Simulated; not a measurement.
# Ba2CeSnO6 (Fm-3m): the gap up the ladder of methods, part 3 of 3

Aim: the gap of Ba2CeSnO6 (Fm-3m) at several levels of theory on one structure, with the time that each takes.

Density functionals, hybrids and G0W0, plane waves, PAW. Known limits of the many-body steps: finite bands, screening cutoff and k mesh; no spin-orbit coupling in G0W0; no spin polarisation.

So far. Step 11 (G0W0@HSE06, 4×4×4 mesh, 890 empty bands, screening to …): Over all 8 irreducible mesh points the G0W0 gap is 5.485 eV, from k = Γ to k = (0.000, -0.500, -0.500). The HSE06 gap of this run on the mesh is 4.145 eV. Other states bound it: the two that bound the G0W0 gap lie 4.153 eV apart in HSE06, so state for state the correction is 5.485 − 4.153 = +1.332 eV, while gap against gap it is 5.485 − 4.145 = +1.340 eV. G0W0@HSE06 against G0W0@PBE with 931 bands: 5.485 − 4.717 = +0.768 eV.

In doubt: a part-filled 4f shell, where there is one, can sit in one of many states (step 5), so energies may not be the lowest and differences between runs may mislead; one-shot GW on d or f shells is unsure (steps 10, 11, 12), so the values of those runs are not to be relied on; masses and optical values from hybrid runs of this build are listed as unsure, which bears on the screening that GW takes from such a start.

**13. All levels together**

Each gap is the least one over the points named; times are wall times on shared hosts, not benchmarks. A G0W0 time includes the run's own self-consistent start. Runs with listed points see these and the mesh alone, so an edge that moves elsewhere is missed. Rows marked * are further runs, not shown as steps, whose inputs differ from the G0W0 step on the same start in the columns given; solver thresholds can differ too. Rows marked ? have an edge level that the program doubts. Symmetry makes (0.500, 0.500, 0.500) and (0.000, 0.000, -0.500) one point. Symmetry makes (0.500, 0.000, 0.500) and (0.000, -0.500, -0.500) one point.

| level | mesh | files, cutoff | bands summed, screening | points | gap (eV) | valence top | conduction bottom | least direct gap (eV) | time |
| --- | --- | --- | --- | --- | --- | --- | --- | --- | --- |
| LDA | 6×6×6 | soft_1 PAW, 420 eV | - | mesh and listed points | 2.152 | Γ | (0.500, 0.500, 0.500) | 2.153 | 9.4 s |
| PBEsol | 6×6×6 | soft_1 PAW, 420 eV | - | mesh and listed points | 2.184 | Γ | (0.500, 0.500, 0.500) | 2.186 | 4.2 s |
| PBE | 6×6×6 | soft_1 PAW, 420 eV | - | mesh and path | 2.187 | Γ | (0.500, 0.500, 0.500) | 2.189 | 11 s |
| PBE+SOC | 6×6×6 | soft_1 PAW, 420 eV | - | mesh and listed points | 2.122 | Γ | (0.500, 0.000, 0.500) | 2.131 | 14 s |
| r2SCAN | 6×6×6 | soft_1 PAW, 500 eV | - | mesh and listed points | 2.480 | Γ | (0.500, 0.500, 0.500) | 2.482 | 11 s |
| HSE06 | 4×4×4 | soft_1 PAW, 420 eV | - | mesh and listed points | 4.145 | Γ | (0.500, 0.500, 0.500) | 4.158 | 46 s |
| PBE0 | 4×4×4 | soft_1 PAW, 420 eV | - | mesh and listed points | 4.917 | Γ | (0.500, 0.500, 0.500) | 4.938 | 44 s |
| DDH-PBE0 | 4×4×4 | soft_1 PAW, 420 eV | - | mesh and listed points | 4.363 | Γ | (0.500, 0.500, 0.500) | 4.368 | 74 s |
| G0W0@PBE*? | 4×4×4 | soft_1 PAW, 420 eV | 187, 54 eV | all 8 irreducible mesh points | 4.918 | (0.000, 0.250, -0.250) | (0.000, 0.000, -0.500) | 4.922 | 14 s |
| G0W0@PBE*? | 4×4×4 | soft_1 PAW, 420 eV | 454, 108 eV | all 8 irreducible mesh points | 4.620 | (0.000, 0.250, -0.250) | (0.000, 0.000, -0.500) | 4.623 | 22 s |
| G0W0@PBE? | 4×4×4 | soft_1 PAW, 420 eV | 931, 180 eV | all 8 irreducible mesh points | 4.717 | (0.000, 0.250, -0.250) | (0.000, 0.000, -0.500) | 4.721 | 55 s |
| G0W0@PBE*? | 2×2×2 | soft_1 PAW, 420 eV | 454, 108 eV | all 3 irreducible mesh points | 4.683 | (0.000, 0.000, -0.500) | (0.000, 0.000, -0.500) | 4.683 | 13 s |
| G0W0@HSE06 | 4×4×4 | soft_1 PAW, 420 eV | 931, 180 eV | all 8 irreducible mesh points | 5.485 | Γ | (0.000, -0.500, -0.500) | 5.492 | 2.5 min |
| G0W0@PBEsol? | 4×4×4 | soft_1 PAW, 420 eV | 931, 180 eV | all 8 irreducible mesh points | 4.766 | (0.000, 0.250, -0.250) | (0.000, 0.000, -0.500) | 4.770 | 75 s |

**14. Outcome**

| Property | Result |
| --- | --- |
| LDA, over mesh and listed points | 2.152 eV |
| PBEsol, over mesh and listed points | 2.184 eV |
| PBE, over mesh and path | 2.187 eV |
| PBE+SOC, over mesh and listed points | 2.122 eV |
| r2SCAN, over mesh and listed points | 2.480 eV |
| HSE06, over mesh and listed points | 4.145 eV |
| PBE0, over mesh and listed points | 4.917 eV |
| DDH-PBE0, over mesh and listed points | 4.363 eV |
| G0W0@PBE (931 bands, 4×4×4), over all 8 irreducible mesh points | 4.717 eV |
| G0W0@HSE06, over all 8 irreducible mesh points | 5.485 eV |
| G0W0@PBEsol, over all 8 irreducible mesh points | 4.766 eV |
| known limits | finite bands, screening cutoff and k mesh; no spin-orbit coupling in G0W0; no spin polarisation |

**Reading.** The rows run from 2.122 eV (PBE+SOC) to 5.485 eV (G0W0@HSE06). They differ in mesh, plane-wave cutoff, bands and screening cutoff of G0W0 and the points over which the gap was sought as well as in level, so only pairs that share these are like for like. PBEsol against LDA: 2.184 − 2.152 = +0.032 eV, with the same mesh, files and cutoff, and both edges at the same k points. PBE against PBEsol: 2.187 − 2.184 = +0.003 eV, with the same mesh, files and cutoff, and both edges at the same k points. PBE0 against HSE06: 4.917 − 4.145 = +0.772 eV, with the same mesh, files and cutoff, and both edges at the same k points. DDH-PBE0 against PBE0: 4.363 − 4.917 = −0.554 eV, with the same mesh, files and cutoff, and both edges at the same k points. G0W0@PBEsol against G0W0@PBE with 931 bands: 4.766 − 4.717 = +0.049 eV, with the same mesh, files and cutoffs, and both edges at the same k points. The program doubts an edge level of G0W0@PBE with 931 bands (4×4×4, soft_1 PAW). The program doubts an edge level of G0W0@PBEsol with 931 bands (4×4×4, soft_1 PAW). The dielectric-dependent hybrid took 0.201 of exact exchange, against 0.25 in PBE0. G0W0@PBE (931 bands, 4×4×4) moves the gap of its own start on the mesh by 4.717 − 2.187 = +2.530 eV, with other states at the edges (they lie 2.350 eV apart at the start). Both edges that PBE shows over mesh and path lie at k points where levels were corrected. G0W0 has the valence top at another k point than that. Levels at other points were not corrected, so a lower G0W0 gap elsewhere in the zone is not ruled out. G0W0@HSE06 moves the gap of its own start on the mesh by 5.485 − 4.145 = +1.340 eV, with other states at the edges (they lie 4.153 eV apart at the start). Both edges that HSE06 shows over mesh and listed points lie at k points where levels were corrected. G0W0 has the conduction bottom at another k point than that. Levels at other points were not corrected, so a lower G0W0 gap elsewhere in the zone is not ruled out. G0W0@PBEsol moves the gap of its own start on the mesh by 4.766 − 2.184 = +2.582 eV, with other states at the edges (they lie 2.350 eV apart at the start). Both edges that PBEsol shows over mesh and listed points lie at k points where levels were corrected. G0W0 has the valence top at another k point than that. Levels at other points were not corrected, so a lower G0W0 gap elsewhere in the zone is not ruled out. What spin-orbit coupling does to the G0W0 levels was not computed, so no sum with the G0W0 gap is formed. For G0W0@PBE: from 187 bands and 54 eV to 931 bands and 180 eV the gap moves by 4.717 − 4.918 = −0.201 eV (rung by rung 4.918, 4.620, 4.717 eV); bands and screening cutoff rise together, so their parts are not told apart. An edge row is in doubt in the runs with 187, 454 and 931 bands, so no limit is drawn and it is not known. The other G0W0 rows are shown at one basis each (931 bands), so their distance from the limit is not known here. With the 2×2×2 mesh in place of the 4×4×4 mesh and all else as in the G0W0@PBE row with 454 bands, the gap differs by 4.683 − 4.620 = +0.063 eV, and that of the start by 2.235 − 2.187 = +0.048 eV; an edge lies at another k point, so this need not be the shift of one pair of states. The program doubts an edge level of G0W0@PBE with 454 bands (2×2×2, soft_1 PAW). The program doubts an edge level of G0W0@PBE with 454 bands (4×4×4, soft_1 PAW). For G0W0@PBE (931 bands, 4×4×4): the program marks 24 of the 48 corrected levels as in doubt (Z under floor, energies apart), among them the conduction bottom. For G0W0@PBEsol: the program's warnings for this run: eigensolver not converged. The program marks 24 of the 48 corrected levels as in doubt (Z under floor, energies apart), among them the conduction bottom. The G0W0 runs are scalar-relativistic. The runs have no spin polarisation, and the cell holds Ce; whether a magnetic state lies lower is not shown here. The cell holds Ce; where the f levels lie against the gap was not analysed here. G0W0@PBE runs of this series with other atomic data on the same mesh, not shown as steps, give 4.861 eV (hard PAW, 930 eV, 1364 bands, screening to 234 eV); where bands and cutoffs differ too, the part of the files is not isolated. The program doubts an edge level of G0W0@PBE with 1364 bands (4×4×4, hard PAW).

Measured cost of this study's runs, whether or not they are used above (Ba2CeSnO6, 10 atoms), all on 1 × NVIDIA H100 80GB HBM3 (shared by up to 6 runs) with 2 threads of AMD EPYC 7R13 (Zen 3), shared host:

| run | level | k-mesh | cutoff | empty bands | screening cutoff | frequencies | runs | wall time |
| --- | --- | --- | --- | --- | --- | --- | --- | --- |
| SCF and bands | PBE | 6×6×6 | 420 eV | – | – | – | 1 | 11 s |
| G0W0 | PBE | 2×2×2 to 4×4×4 | 420 eV to 930 eV | 146 to 1319 | 54 eV to 234 eV | contour deformation | 5 | 13 s to 1.7 min each |
| SCF and bands | HSE06 | 4×4×4 | 420 eV | – | – | – | 1 | 46 s |
| SCF and bands | r2SCAN | 6×6×6 | 500 eV | – | – | – | 1 | 11 s |
| SCF and bands | PBE, spin-orbit | 6×6×6 | 420 eV | – | – | – | 1 | 14 s |
| G0W0 | HSE06 | 4×4×4 | 420 eV | 890 | 180 eV | contour deformation | 1 | 2.5 min |
| SCF and bands | PBE0 | 4×4×4 | 420 eV | – | – | – | 1 | 44 s |
| SCF and bands | LDA | 6×6×6 | 420 eV | – | – | – | 1 | 9.4 s |
| SCF and bands | PBEsol | 6×6×6 | 420 eV | – | – | – | 1 | 4.2 s |
| G0W0 | PBEsol | 4×4×4 | 420 eV | 890 | 180 eV | contour deformation | 1 | 75 s |
| SCF and bands | dielectric-dependent PBE0 | 4×4×4 | 420 eV | – | – | – | 1 | 74 s |

[Runs of the session that timed out or met a known fault of the program may be left out.]

[Cells called generated may have been cut or substituted from an entry of the Crystallography Open Database or the Materials Project.]

[Hosts, paths, dates, database ids (printed as entryN), source tags and the programs' standing remarks are cut or masked in the printed files.]

[Where an RPA ε∞ is given, it is that of the G0W0 mesh and is not shown converged in it. Names of k-points follow the symmetry that the program found, which can be lower than the space group named. Band edges on a path are those of the sampled points; other points can move an edge, and change direct to indirect where valleys lie close.]

[Hybrid gaps are those of their k-mesh and are not shown converged in it.]
